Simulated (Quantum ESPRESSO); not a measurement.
**KMnF3: parallel and opposed starts**

Does KMnF3 prefer parallel or opposed moments, or none?

Main program and level: Quantum ESPRESSO 7.5; PBE with U = 4 eV on Mn d (ortho-atomic projectors); plane waves with GBRV 1.5 PBE potentials, no spin-orbit coupling.

**1. Starting point**

The structure is cubic, space group Pm-3m (No. 221). Conventional cell: a = 4.189 Å, b = 4.189 Å, c = 4.189 Å, α = 90.00°, β = 90.00°, γ = 90.00°. Nearest to K lie 12 F at 2.96 Å. Mn has 6 F at 2.09 Å nearest. F has 2 Mn at 2.09 Å and 4 K at 2.96 Å nearest. Farther neighbours and most contacts between anions are not listed.

The cell comes from the Crystallography Open Database.

**2. Start 1: ferro +**

The signs are those of the starting moments on the seeded atoms, the atoms that are given a moment.

pw.in

```
&CONTROL
  calculation = 'scf'
  prefix = 'pwscf'
  outdir = './tmp'
  pseudo_dir = './pseudo'
  disk_io = 'nowf'
/
&SYSTEM
  ibrav = 0
  celldm(1) = 8
  nat = 5
  ntyp = 3
  ecutwfc = 40
  ecutrho = 280
  nbnd = 34
  occupations = 'smearing'
  smearing = 'fd'
  degauss = 0.00367493
  nspin = 2
  starting_magnetization(1) = 0
  starting_magnetization(2) = 0.3
  starting_magnetization(3) = 0
/
&ELECTRONS
  conv_thr = 1d-08
  electron_maxstep = 150
  mixing_beta = 0.3
/
ATOMIC_SPECIES
K      39.0983 k_pbe_v1.4.uspp.F.UPF
Mn     54.9380 mn_pbe_v1.5.uspp.F.UPF
F      18.9984 f_pbe_v1.4.uspp.F.UPF
CELL_PARAMETERS alat
   0.9895787067368    0.0000000000000    0.0000000000000
   0.0000000000000    0.9895787067368    0.0000000000000
   0.0000000000000    0.0000000000000    0.9895787067368
ATOMIC_POSITIONS crystal
K       0.5000000000    0.5000000000    0.5000000000
Mn      0.0000000000    0.0000000000    0.0000000000
F       0.5000000000    0.0000000000    0.0000000000
F       0.0000000000    0.5000000000    0.0000000000
F       0.0000000000    0.0000000000    0.5000000000
K_POINTS automatic
6 6 6 0 0 0
HUBBARD {ortho-atomic}
U Mn-3d 4.0000
```

The run is started by

```
OMP_NUM_THREADS=1 mpirun -n 4 pw.x -nk 4 -in pw.in > pw.out
```

The program printed:

```text
Program PWSCF v.7.5 starts

     Message from routine setup:
     using ibrav=0 with symmetry is DISCOURAGED, use correct ibrav instead

     K-points division:     npool     =       4
     Subspace diagonalization in iterative solution of the eigenvalue problem:

     G-vector sticks info
     --------------------
     sticks:   dense  smooth     PW     G-vecs:    dense   smooth      PW
     Sum        1389     793    241                39127    17071    2945

     Using Slab Decomposition

     bravais-lattice index     =            0
     lattice parameter (alat)  =       8.0000  a.u.
     unit-cell volume          =     496.1591 (a.u.)^3
     number of atoms/cell      =            5
     number of atomic types    =            3
     number of electrons       =        45.00
     number of Kohn-Sham states=           34
     kinetic-energy cutoff     =      40.0000  Ry
     charge density cutoff     =     280.0000  Ry
     scf convergence threshold =      1.0E-08
     mixing beta               =       0.3000
     number of iterations used =            8  plain     mixing
     Exchange-correlation=  SLA  PW   PBX  PBC
                           (   1   4   3   4   0   0   0)
     Hubbard projectors: ortho-atomic
     Hubbard parameters of DFT+U (Dudarev formulation) in eV:
     U(Mn-3d) =  4.0000

     Internal variables: lda_plus_u =T, lda_plus_u_kind = 0

     Internal variables: orbital_resolved =F, hub_pot_fix =F, apply_U = F

     celldm(1)=   8.000000  celldm(2)=   0.000000  celldm(3)=   0.000000
     celldm(4)=   0.000000  celldm(5)=   0.000000  celldm(6)=   0.000000

     crystal axes: (cart. coord. in units of alat)
               a(1) = (   0.989579   0.000000   0.000000 )
               a(2) = (   0.000000   0.989579   0.000000 )
               a(3) = (   0.000000   0.000000   0.989579 )

     reciprocal axes: (cart. coord. in units 2 pi/alat)
               b(1) = (  1.010531  0.000000  0.000000 )
               b(2) = (  0.000000  1.010531  0.000000 )
               b(3) = (  0.000000  0.000000  1.010531 )

     PseudoPot. # 1 for K  read from file:
     k_pbe_v1.4.uspp.F.UPF
     Pseudo is Ultrasoft + core correction, Zval =  9.0
     Generated by new atomic code, or converted to UPF format
     Using radial grid of  841 points,  6 beta functions with:
                l(1) =   0
                l(2) =   0
                l(3) =   1
                l(4) =   1
                l(5) =   2
                l(6) =   2
     Q(r) pseudized with  6 coefficients,  rinner =    1.500   1.500   1.500
                                                       1.500   1.500

     PseudoPot. # 2 for Mn read from file:
     mn_pbe_v1.5.uspp.F.UPF
     Pseudo is Ultrasoft + core correction, Zval = 15.0
     Generated by new atomic code, or converted to UPF format
     Using radial grid of  859 points,  6 beta functions with:
                l(1) =   0
                l(2) =   0
                l(3) =   1
                l(4) =   1
                l(5) =   2
                l(6) =   2
     Q(r) pseudized with  8 coefficients,  rinner =    0.950   0.950   0.950
                                                       0.950   0.950

     PseudoPot. # 3 for F  read from file:
     f_pbe_v1.4.uspp.F.UPF
     Pseudo is Ultrasoft, Zval =  7.0
     Generated by new atomic code, or converted to UPF format
     Using radial grid of  799 points,  4 beta functions with:
                l(1) =   0
                l(2) =   0
                l(3) =   1
                l(4) =   1
     Q(r) pseudized with  8 coefficients,  rinner =    0.950   0.950   0.950

     atomic species   valence    mass     pseudopotential
     K                 9.00    39.09830     K ( 1.00)
     Mn               15.00    54.93800     Mn( 1.00)
     F                 7.00    18.99840     F ( 1.00)

     Starting magnetic structure
     atomic species   magnetization
     K               0.000
     Mn              0.300
     F               0.000

     48 Sym. Ops., with inversion, found

   Cartesian axes

     site n.     atom                  positions (alat units)
         1        K      tau(   1) = (   0.4947894   0.4947894   0.4947894  )
         2        Mn     tau(   2) = (   0.0000000   0.0000000   0.0000000  )
         3        F      tau(   3) = (   0.4947894   0.0000000   0.0000000  )
         4        F      tau(   4) = (   0.0000000   0.4947894   0.0000000  )
         5        F      tau(   5) = (   0.0000000   0.0000000   0.4947894  )

     number of k points=    20  Fermi-Dirac smearing, width (Ry)=  0.0037
                       cart. coord. in units 2pi/alat
        k(    1) = (   0.0000000   0.0000000   0.0000000), wk =   0.0046296
        k(    2) = (   0.0000000   0.0000000   0.1684218), wk =   0.0277778
        k(    3) = (   0.0000000   0.0000000   0.3368437), wk =   0.0277778
        k(    4) = (   0.0000000   0.0000000  -0.5052655), wk =   0.0138889
        k(    5) = (   0.0000000   0.1684218   0.1684218), wk =   0.0555556
        [... 15 further k-points ...]

     Dense  grid:    39127 G-vectors     FFT dimensions: (  45,  45,  45)

     Smooth grid:    17071 G-vectors     FFT dimensions: (  32,  32,  32)

     Check: negative core charge=   -0.000025
     Generating pointlists ...
     new r_m :   0.2886 (alat units)  2.3091 (a.u.) for type    1
     new r_m :   0.2041 (alat units)  1.6328 (a.u.) for type    2
     new r_m :   0.2041 (alat units)  1.6328 (a.u.) for type    3

     Initial potential from superposition of free atoms

     starting charge      43.9965, renormalised to      45.0000

     STARTING HUBBARD OCCUPATIONS:

     =================== HUBBARD OCCUPATIONS ===================
     ------------------------ ATOM    2 ------------------------
     Tr[ns(  2)] (up, down, total) =   5.00000  0.00000  5.00000
     Atomic magnetic moment for atom   2 =   5.00000
     [... lines left out ...]
     Number of occupied Hubbard levels =    5.0000

     Atomic wfc used for Hubbard projectors are orthogonalized

     Starting wfcs are   33 randomized atomic wfcs +    1 random wfcs

     Self-consistent Calculation

     iteration #  1     ecut=    40.00 Ry     beta= 0.30
     Davidson diagonalization with overlap
     ethr =  1.00E-02,  avg # of iterations =  6.8

     =================== HUBBARD OCCUPATIONS ===================
     ------------------------ ATOM    2 ------------------------
     Tr[ns(  2)] (up, down, total) =   4.95986  0.14240  5.10226
     Atomic magnetic moment for atom   2 =   4.81747
     [... lines left out ...]
     Number of occupied Hubbard levels =    5.1023

     Threshold (ethr) on eigenvalues was too large:
     Diagonalizing with lowered threshold

     Davidson diagonalization with overlap
     ethr =  8.51E-04,  avg # of iterations =  1.4

     total energy              =    -414.42412553 Ry
     estimated scf accuracy    <       0.39148312 Ry

     total magnetization       =     5.00 Bohr mag/cell
     absolute magnetization    =     5.00 Bohr mag/cell

     iteration #  2     ecut=    40.00 Ry     beta= 0.30
     Davidson diagonalization with overlap
     ethr =  8.70E-04,  avg # of iterations =  2.3

     total energy              =    -414.47062092 Ry
     estimated scf accuracy    <       0.04839580 Ry

     total magnetization       =     5.00 Bohr mag/cell
     absolute magnetization    =     5.00 Bohr mag/cell

     iteration #  3     ecut=    40.00 Ry     beta= 0.30
     Davidson diagonalization with overlap
     ethr =  1.08E-04,  avg # of iterations =  5.3

     negative rho (up, down):  0.000E+00 4.087E-04

     total energy              =    -414.47786677 Ry
     estimated scf accuracy    <       0.01543356 Ry

     total magnetization       =     5.00 Bohr mag/cell
     absolute magnetization    =     5.00 Bohr mag/cell

     [... further iterations left out ...]

     iteration #  8     ecut=    40.00 Ry     beta= 0.30
     Davidson diagonalization with overlap
     ethr =  3.69E-09,  avg # of iterations =  2.2

     negative rho (up, down):  0.000E+00 7.536E-04

     total energy              =    -414.47985952 Ry
     estimated scf accuracy    <       0.00000074 Ry

     total magnetization       =     5.00 Bohr mag/cell
     absolute magnetization    =     5.01 Bohr mag/cell

     iteration #  9     ecut=    40.00 Ry     beta= 0.30
     Davidson diagonalization with overlap
     ethr =  1.65E-09,  avg # of iterations =  2.9

     negative rho (up, down):  0.000E+00 7.532E-04

     total energy              =    -414.47985994 Ry
     estimated scf accuracy    <       0.00000040 Ry

     total magnetization       =     5.00 Bohr mag/cell
     absolute magnetization    =     5.01 Bohr mag/cell

     iteration # 10     ecut=    40.00 Ry     beta= 0.30
     Davidson diagonalization with overlap
     ethr =  8.81E-10,  avg # of iterations =  1.9

     negative rho (up, down):  0.000E+00 7.531E-04

     total energy              =    -414.47986001 Ry
     estimated scf accuracy    <       0.00000006 Ry

     total magnetization       =     5.00 Bohr mag/cell
     absolute magnetization    =     5.01 Bohr mag/cell

     iteration # 11     ecut=    40.00 Ry     beta= 0.30
     Davidson diagonalization with overlap
     ethr =  1.31E-10,  avg # of iterations =  3.2

     negative rho (up, down):  0.000E+00 7.529E-04

     Magnetic moment per site  (integrated on atomic sphere of radius R)
     atom   1 (R=0.289)  charge=  7.7143  magn=  0.0004
     atom   2 (R=0.204)  charge= 12.3326  magn=  4.2277
     atom   3 (R=0.204)  charge=  6.6939  magn=  0.0553
     atom   4 (R=0.204)  charge=  6.6939  magn=  0.0553
     atom   5 (R=0.204)  charge=  6.6939  magn=  0.0553

     End of self-consistent calculation

     =================== HUBBARD OCCUPATIONS ===================
     ------------------------ ATOM    2 ------------------------
     Tr[ns(  2)] (up, down, total) =   4.98655  0.21360  5.20015
     Atomic magnetic moment for atom   2 =   4.77294
     [... lines left out ...]
     Number of occupied Hubbard levels =    5.2001

     [... lines left out ...]
     the Fermi energy is     7.6389 ev

!    total energy              =    -414.47986008 Ry
     estimated scf accuracy    <          1.9E-09 Ry
     smearing contrib. (-TS)   =      -0.00000000 Ry
     internal energy E=F+TS    =    -414.47986008 Ry

     The total energy is F=E-TS. E is the sum of the following terms:
     one-electron contribution =    -248.07846802 Ry
     hartree contribution      =     144.56970936 Ry
     xc contribution           =     -64.21712923 Ry
     ewald contribution        =    -246.78561166 Ry
     Hubbard energy            =       0.03163948 Ry

     total magnetization       =     5.00 Bohr mag/cell
     absolute magnetization    =     5.01 Bohr mag/cell

     convergence has been achieved in  11 iterations

=------------------------------------------------------------------------------=
   JOB DONE.
=------------------------------------------------------------------------------=
```

It took 15 s on 4 MPI ranks of Intel Xeon Platinum 8488C (Sapphire Rapids), shared host; peak memory 0.49 GiB.

Spin moment in the atom's sphere by atom:

```
atom  spin moment in the atom's sphere (μB)
  K1                                   0.00
 Mn2                                   4.23
  F3                                   0.06
  F4                                   0.06
  F5                                   0.06
```

Read from the output:

* smearing term TS: 1.99e-12 eV
* magnetization: 5 μB
* absolute magnetization: 5.006 μB
* final state: ferromagnetic

(Continued in part 2 of 3.)

[Logs and program files are shortened in this print: banners, set-up blocks, solver, clock and traceback lines can be left out without a mark of their own.]

[Logs are printed without paths, hosts, clocks, repeated set-up lines and the standing remarks that a program may print on its own settings, such as how far it seeks lower states.]

[Hosts, paths, dates, database ids (printed as entryN), source tags and the programs' standing remarks are cut or masked in the printed files.]

[Where a cell is said to come from a database of computed structures, the database is the Materials Project.]
